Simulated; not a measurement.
# Band gap of SiO2 (P3_221) from density functionals to GW, part 2 of 2

Wanted: a ladder of band gaps for SiO2 (P3_221), from density functionals to G0W0.

Density functionals, hybrids and G0W0, plane waves, PAW. Known limits of the many-body steps: finite bands, screening cutoff and k mesh; no spin-orbit coupling in G0W0.

So far. Step 6 (PBE0 on the 6×6×4 mesh): Over mesh and listed points the gap is 8.591 eV, from k = (0.333, 0.333, 0.000) to k = Γ. The least direct gap found is 8.897 eV, at k = (0.000, 0.000, 0.050). PBE0 against HSE06: 8.591 − 7.826 = +0.765 eV, with the same mesh, files and cutoff, and both edges at the same k points. Step 7 (DDH-PBE0 on the 6×6×4 mesh): Over mesh and listed points the gap is 10.239 eV, from k = (0.333, 0.333, 0.000) to k = Γ.

In doubt: masses and optical values from hybrid runs of this build are listed as unsure (steps 9, 10), which bears on the screening that GW takes from such a start.

### Step 8. G0W0@PBE, 6×6×4 mesh, 620 empty bands, screening to 180 eV, PAW set soft_1 files

G0W0 replaces the xc potential by a self-energy built once from the orbitals of the start. Levels are corrected in the window of bands that the input names, at points of the mesh.

This step: G0W0 on PBE, plane waves, PAW; PAW set soft_1.

input.yaml reads:

```yaml
crystal:
  lattice:
    - [4.91636, 0.0, 0.0]
    - [-2.45818, 4.2576926541, 0.0]
    - [0.0, 0.0, 5.4084]
  atoms:
    - { symbol: Si, position: [0.46973, 0.0, 0.6666666667] }
    - { symbol: Si, position: [0.0, 0.46973, 0.3333333333] }
    - { symbol: Si, position: [0.53027, 0.53027, 0.0] }
    - { symbol: O, position: [0.41354, 0.26758, 0.78558] }
    - { symbol: O, position: [0.73242, 0.14596, 0.4522466667] }
    - { symbol: O, position: [0.85404, 0.58646, 0.1189133333] }
    - { symbol: O, position: [0.26758, 0.41354, 0.21442] }
    - { symbol: O, position: [0.14596, 0.73242, 0.5477533333] }
    - { symbol: O, position: [0.58646, 0.85404, 0.8810866667] }
kpoints:
  mp_grid: { grid: [6, 6, 4] }
hamiltonian:
  xc: pbe
  pseudopotentials: { kind: paw, paw: { folder: soft_1 } }
scf:
  occupations: { method: fixed }
gw:
  n_empty_bands: 620
  ecut_chi: 180.0
  qp_bands: [v3, c3]
  qp_kpoints: band_edges
  screening: { model: contour_deformation }
```

Started as:

```sh
$ dft run input.yaml --threads 3 --pin off --max-ram 92160MiB --backend cuda --events-out ev --progress --plain --runs-dir out --devices 1 --max-vram 13GiB
```

Numbers of over 12 decimals in the logs are rounded to 6 here.

The program printed:

```text
GPUs: using 1 of 1 available (devices: 1).
[...]
GPU FFT provider: cuFFT
GPU libraries: cuBLAS 13.8.2, cuFFT 12.4.0, cuSOLVER 12.3.4
Crystal: 9 atoms, lattice volume = 113.211 Å³
Basis set: ecut = 420 eV, 2209 PW (Γ)
Bands: 33, of which v1, the nominal top of the filled ones, is band 24 counted from 1 (23 counted from 0)
Symmetry: 6 space group operations
[...]
k-points: 24 of 144 (time reversal used)
[...]
1    23      2.2799   -26.5713     4.0558   -20.5773  0.8049     0.3107     0.3418  root
[...]
22    24      2.3069   -26.5837     4.0329   -20.6233  0.8055     0.3491     0.3795  root
    22    25     11.4367    -9.8986    -4.1449   -15.7698  0.8468    13.1813    13.1629  root
    22    26     11.7413    -7.2968    -3.7519   -12.3425  0.8566    13.0450    13.0351  root
    22    27     12.1141    -8.5217    -3.8572   -13.8755  0.8498    13.6245    13.6107  root
[key lines of the parts left out:]
SCF converged after 8 iterations
Free energy (F): -5322.167110 eV
Fermi energy:    2.505009 eV
```

Elapsed: 1.8 min, on 1 × NVIDIA H100 80GB HBM3 (shared by 6 runs) with 3 threads of AMD EPYC 7R13 (Zen 3), shared host; peak memory 3.3 GiB.

This step gave:

* bands summed: 644
* RPA ε∞ on this mesh (eigenvalues): 2.334, 2.334, 2.366
* plane waves in the screening matrix: 635
* G0W0 gap over the corrected points: 9.002 eV
* k of the valence top: 0.3333, 0.3333, 0
* k of the conduction bottom: 0, 0, 0
* starting gap on the mesh: 5.993 eV
* Z at the valence top: 0.8057
* Z at the conduction bottom: 0.8661
* least direct G0W0 gap over the corrected points: 9.371 eV

Over 23 of 24 irreducible mesh points the G0W0 gap is 9.002 eV, from k = (0.333, 0.333, 0.000) to k = Γ. The PBE gap of this run on the mesh is 5.993 eV. The two states that bound the G0W0 gap lie that far apart at the start, so the correction of the gap is 9.002 − 5.993 = +3.009 eV.

### Step 9. G0W0@HSE06, 6×6×4 mesh, 288 empty bands, screening to 108 eV, PAW set soft_1 files

This step: G0W0 on HSE06, plane waves, PAW; PAW set soft_1.

Edit input.yaml of step 8 so:

```diff
@@ -18,3 +18,3 @@
 hamiltonian:
-  xc: pbe
+  xc: hse06
   pseudopotentials: { kind: paw, paw: { folder: soft_1 } }
@@ -23,4 +23,4 @@
 gw:
-  n_empty_bands: 620
-  ecut_chi: 180.0
+  n_empty_bands: 288
+  ecut_chi: 108
   qp_bands: [v3, c3]
```

The program printed:

```text
GPUs: using 1 of 1 available (devices: 1).
[...]
GPU FFT provider: cuFFT
GPU libraries: cuBLAS 13.8.2, cuFFT 12.4.0, cuSOLVER 12.3.4
Crystal: 9 atoms, lattice volume = 113.211 Å³
Basis set: ecut = 420 eV, 2209 PW (Γ)
Bands: 33, of which v1, the nominal top of the filled ones, is band 24 counted from 1 (23 counted from 0)
Symmetry: 6 space group operations
[...]
k-points: 24 of 144 (time reversal used)
[...]
1    22      0.5957   -26.5437     3.8167   -21.8514  0.8357    -0.2843    -0.2799  root
     1    23      0.9202   -26.5960     3.7984   -21.9471  0.8362     0.0656     0.0697  root
[...]
22    24      0.9560   -26.6182     3.7831   -21.9923  0.8367     0.1092     0.1132  root
    22    25     12.1770    -9.1217    -3.6229   -14.1607  0.8733    13.6019    13.5930  root
    22    26     12.3171    -6.3904    -3.2978   -10.7282  0.8828    13.3617    13.3572  root
    22    27     12.7557    -7.8086    -3.3688   -12.4266  0.8761    14.0118    14.0049  root
[key lines of the parts left out:]
Free energy (F): -5323.269473 eV
Fermi energy:    1.165260 eV
```

It took 1.7 min on 1 × NVIDIA H100 80GB HBM3 (shared by 6 runs) with 3 threads; peak memory 2.4 GiB.

Numbers from this step:

* bands summed: 312
* RPA ε∞ on this mesh (eigenvalues): 2.111, 2.111, 2.132
* plane waves in the screening matrix: 303
* G0W0 gap over the corrected points: 9.572 eV
* k of the valence top: 0.3333, 0.3333, 0
* k of the conduction bottom: 0, 0, 0
* starting gap on the mesh: 7.826 eV
* Z at the valence top: 0.8369
* Z at the conduction bottom: 0.8892
* least direct G0W0 gap over the corrected points: 9.954 eV

Over 23 of 24 irreducible mesh points the G0W0 gap is 9.572 eV, from k = (0.333, 0.333, 0.000) to k = Γ. The HSE06 gap of this run on the mesh is 7.826 eV. The two states that bound the G0W0 gap lie that far apart at the start, so the correction of the gap is 9.572 − 7.826 = +1.746 eV. G0W0@HSE06 against G0W0@PBE with 312 bands (a further run, in the table below): 9.572 − 8.806 = +0.766 eV, with the same mesh, files and cutoffs, and both edges at the same k points.

### Step 10. G0W0@PBE0, 6×6×4 mesh, 288 empty bands, screening to 108 eV, PAW set soft_1 files

This step: G0W0 on PBE0, plane waves, PAW; PAW set soft_1.

Edit input.yaml of step 9 so:

```diff
@@ -18,3 +18,3 @@
 hamiltonian:
-  xc: hse06
+  xc: pbe0
   pseudopotentials: { kind: paw, paw: { folder: soft_1 } }
```

The program printed:

```text
GPUs: using 1 of 1 available (devices: 1).
[...]
GPU FFT provider: cuFFT
GPU libraries: cuBLAS 13.8.2, cuFFT 12.4.0, cuSOLVER 12.3.4
Crystal: 9 atoms, lattice volume = 113.211 Å³
Basis set: ecut = 420 eV, 2209 PW (Γ)
Bands: 33, of which v1, the nominal top of the filled ones, is band 24 counted from 1 (23 counted from 0)
Symmetry: 6 space group operations
[...]
k-points: 24 of 144 (time reversal used)
[...]
1    22      0.1867   -26.5480     3.6902   -22.2667  0.8430    -0.4063    -0.4045  root
     1    23      0.5129   -26.5998     3.6733   -22.3602  0.8434    -0.0551    -0.0534  root
[...]
22    24      0.5486   -26.6228     3.6591   -22.4060  0.8438    -0.0107    -0.0091  root
    22    25     12.5559    -9.1013    -3.5159   -13.7561  0.8791    13.6999    13.6948  root
    22    26     12.6869    -6.3644    -3.2001   -10.3257  0.8885    13.4502    13.4481  root
    22    27     13.1355    -7.7936    -3.2668   -12.0284  0.8820    14.1072    14.1035  root
[key lines of the parts left out:]
Free energy (F): -5324.325307 eV
Fermi energy:    0.759213 eV
```

The job ended after 2.8 min (1 × NVIDIA H100 80GB HBM3 (shared by 6 runs) with 3 threads; peak memory 2.4 GiB).

This step gave:

```yaml
bands_summed: 312
rpa_eps_infinity_on_this_mesh_eigenvalues: 2.061, 2.061, 2.081
plane_waves_in_the_screening_matrix: 303
g0w0_gap_over_the_corrected_points: 9.778 eV
k_of_the_valence_top: 0.3333, 0.3333, 0
k_of_the_conduction_bottom: 0, 0, 0
starting_gap_on_the_mesh: 8.591 eV
z_at_the_valence_top: 0.8440
z_at_the_conduction_bottom: 0.8943
least_direct_g0w0_gap_over_the_corrected_points: 10.16 eV
```

Over 23 of 24 irreducible mesh points the G0W0 gap is 9.778 eV, from k = (0.333, 0.333, 0.000) to k = Γ. The PBE0 gap of this run on the mesh is 8.591 eV. The two states that bound the G0W0 gap lie that far apart at the start, so the correction of the gap is 9.778 − 8.591 = +1.187 eV. G0W0@PBE0 against G0W0@HSE06 with 312 bands: 9.778 − 9.572 = +0.206 eV, with the same mesh, files and cutoffs, and both edges at the same k points.

### Step 11. Gap and time by level

Each gap is the least one over the points named; times are wall times on shared hosts, not benchmarks. A G0W0 time includes the run's own self-consistent start. Runs with listed points see these and the mesh alone, so an edge that moves elsewhere is missed. Rows marked * are further runs, not shown as steps, whose inputs differ from the G0W0 step on the same start in the columns given; solver thresholds can differ too.

| level | mesh | files, cutoff | bands summed, screening | points | gap (eV) | valence top | conduction bottom | least direct gap (eV) | time |
| --- | --- | --- | --- | --- | --- | --- | --- | --- | --- |
| LDA | 6×6×4 | soft_1 PAW, 420 eV | - | mesh and listed points | 5.746 | (0.333, 0.333, 0.000) | Γ | 6.050 | 6.5 s |
| PBE | 6×6×4 | soft_1 PAW, 420 eV | - | mesh and path | 5.993 | (0.333, 0.333, 0.000) | Γ | 6.286 | 8.5 s |
| r2SCAN | 6×6×4 | soft_1 PAW, 500 eV | - | mesh and listed points | 6.641 | (0.333, 0.333, 0.000) | Γ | 6.934 | 6.4 s |
| HSE06 | 6×6×4 | soft_1 PAW, 420 eV | - | mesh and listed points | 7.826 | (0.333, 0.333, 0.000) | Γ | 8.130 | 31 s |
| PBE0 | 6×6×4 | soft_1 PAW, 420 eV | - | mesh and listed points | 8.591 | (0.333, 0.333, 0.000) | Γ | 8.897 | 35 s |
| DDH-PBE0 | 6×6×4 | soft_1 PAW, 420 eV | - | mesh and listed points | 10.239 | (0.333, 0.333, 0.000) | Γ | 10.552 | 54 s |
| G0W0@PBE* | 6×6×4 | soft_1 PAW, 420 eV | 126, 54 eV | 23 of 24 irreducible mesh points | 8.673 | (0.333, 0.333, 0.000) | Γ | 9.061 | 25 s |
| G0W0@PBE* | 6×6×4 | soft_1 PAW, 420 eV | 312, 108 eV | 23 of 24 irreducible mesh points | 8.806 | (0.333, 0.333, 0.000) | Γ | 9.187 | 53 s |
| G0W0@PBE | 6×6×4 | soft_1 PAW, 420 eV | 644, 180 eV | 23 of 24 irreducible mesh points | 9.002 | (0.333, 0.333, 0.000) | Γ | 9.371 | 1.8 min |
| G0W0@PBE* | 3×3×2 | soft_1 PAW, 420 eV | 312, 108 eV | 5 of 6 irreducible mesh points | 8.822 | (0.333, 0.333, 0.000) | Γ | 9.202 | 15 s |
| G0W0@HSE06 | 6×6×4 | soft_1 PAW, 420 eV | 312, 108 eV | 23 of 24 irreducible mesh points | 9.572 | (0.333, 0.333, 0.000) | Γ | 9.954 | 1.7 min |
| G0W0@PBE0 | 6×6×4 | soft_1 PAW, 420 eV | 312, 108 eV | 23 of 24 irreducible mesh points | 9.778 | (0.333, 0.333, 0.000) | Γ | 10.161 | 2.8 min |

### Step 12. Outcome

| Item | Value |
| --- | --- |
| LDA, over mesh and listed points | 5.746 eV |
| PBE, over mesh and path | 5.993 eV |
| r2SCAN, over mesh and listed points | 6.641 eV |
| HSE06, over mesh and listed points | 7.826 eV |
| PBE0, over mesh and listed points | 8.591 eV |
| DDH-PBE0, over mesh and listed points | 10.239 eV |
| G0W0@PBE (644 bands, 6×6×4), over 23 of 24 irreducible mesh points | 9.002 eV |
| G0W0@HSE06, over 23 of 24 irreducible mesh points | 9.572 eV |
| G0W0@PBE0, over 23 of 24 irreducible mesh points | 9.778 eV |
| known limits | finite bands, screening cutoff and k mesh; no spin-orbit coupling in G0W0 |

In words: The rows run from 5.746 eV (LDA) to 10.239 eV (DDH-PBE0). They differ in mesh, plane-wave cutoff, bands and screening cutoff of G0W0 and the points over which the gap was sought as well as in level, so only pairs that share these are like for like. PBE against LDA: 5.993 − 5.746 = +0.247 eV, with the same mesh, files and cutoff, and both edges at the same k points. HSE06 against PBE: 7.826 − 5.993 = +1.833 eV, with the same mesh, files and cutoff, and both edges at the same k points. PBE0 against HSE06: 8.591 − 7.826 = +0.765 eV, with the same mesh, files and cutoff, and both edges at the same k points. DDH-PBE0 against PBE0: 10.239 − 8.591 = +1.648 eV, with the same mesh, files and cutoff, and both edges at the same k points. G0W0@HSE06 against G0W0@PBE with 312 bands: 9.572 − 8.806 = +0.766 eV, with the same mesh, files and cutoffs, and both edges at the same k points. G0W0@PBE0 against G0W0@HSE06 with 312 bands: 9.778 − 9.572 = +0.206 eV, with the same mesh, files and cutoffs, and both edges at the same k points. The dielectric-dependent hybrid took 0.406 of exact exchange, against 0.25 in PBE0. G0W0@PBE (644 bands, 6×6×4) moves the gap of its own start on the mesh by 9.002 − 5.993 = +3.009 eV, between the same two levels. Both edges that PBE shows over mesh and path lie at k points where levels were corrected. Levels at other points were not corrected, so a lower G0W0 gap elsewhere in the zone is not ruled out. G0W0@HSE06 moves the gap of its own start on the mesh by 9.572 − 7.826 = +1.746 eV, between the same two levels. Both edges that HSE06 shows over mesh and listed points lie at k points where levels were corrected. Levels at other points were not corrected, so a lower G0W0 gap elsewhere in the zone is not ruled out. G0W0@PBE0 moves the gap of its own start on the mesh by 9.778 − 8.591 = +1.187 eV, between the same two levels. Both edges that PBE0 shows over mesh and listed points lie at k points where levels were corrected. Levels at other points were not corrected, so a lower G0W0 gap elsewhere in the zone is not ruled out. For G0W0@PBE: from 126 bands and 54 eV to 644 bands and 180 eV the gap moves by 9.002 − 8.673 = +0.329 eV (rung by rung 8.673, 8.806, 9.002 eV); bands and screening cutoff rise together, so their parts are not told apart. A line in one over the bands through the two highest rungs gives 9.002 + (9.002 − 8.806) × 312 / (644 − 312) = 9.186 eV, and through the pair below 8.806 + (8.806 − 8.673) × 126 / (312 − 126) = 8.896 eV. The two differ by 0.290 eV, not under the 0.030 eV asked, so the law does not hold well over these rungs and the limit is not known. The other G0W0 rows are shown at one basis each (312 bands), so their distance from the limit is not known here. With the 3×3×2 mesh in place of the 6×6×4 mesh and all else as in the G0W0@PBE row with 312 bands, the gap differs by 8.822 − 8.806 = +0.016 eV, and that of the start by 5.993 − 5.993 = +0.000 eV. The G0W0 runs are scalar-relativistic. G0W0@PBE runs of this series with other atomic data on the same mesh, not shown as steps, give 8.828 eV (hard PAW, 930 eV, 312 bands, screening to 108 eV; the table's row with the same empty bands and screening cutoff has 8.806 eV); where bands and cutoffs differ too, the part of the files is not isolated.

[Paths, hosts, dates, memory and timing lines, banners, echoed tables and standing remarks are left out of the program output.]

[Logs are printed without paths, hosts, clocks, repeated set-up lines and the standing remarks that a program may print on its own settings, such as how far it seeks lower states.]

[Runs of the session that timed out or met a known fault of the program may be left out.]

[Cells called generated may have been cut or substituted from an entry of the Crystallography Open Database or the Materials Project.]

[Hosts, paths, dates, database ids (printed as entryN), source tags and the programs' standing remarks are cut or masked in the printed files.]

[Where an RPA ε∞ is given, it is that of the G0W0 mesh and is not shown converged in it. Names of k-points follow the symmetry that the program found, which can be lower than the space group named. Band edges on a path are those of the sampled points; other points can move an edge, and change direct to indirect where valleys lie close.]

[Hybrid gaps are those of their k-mesh and are not shown converged in it.]
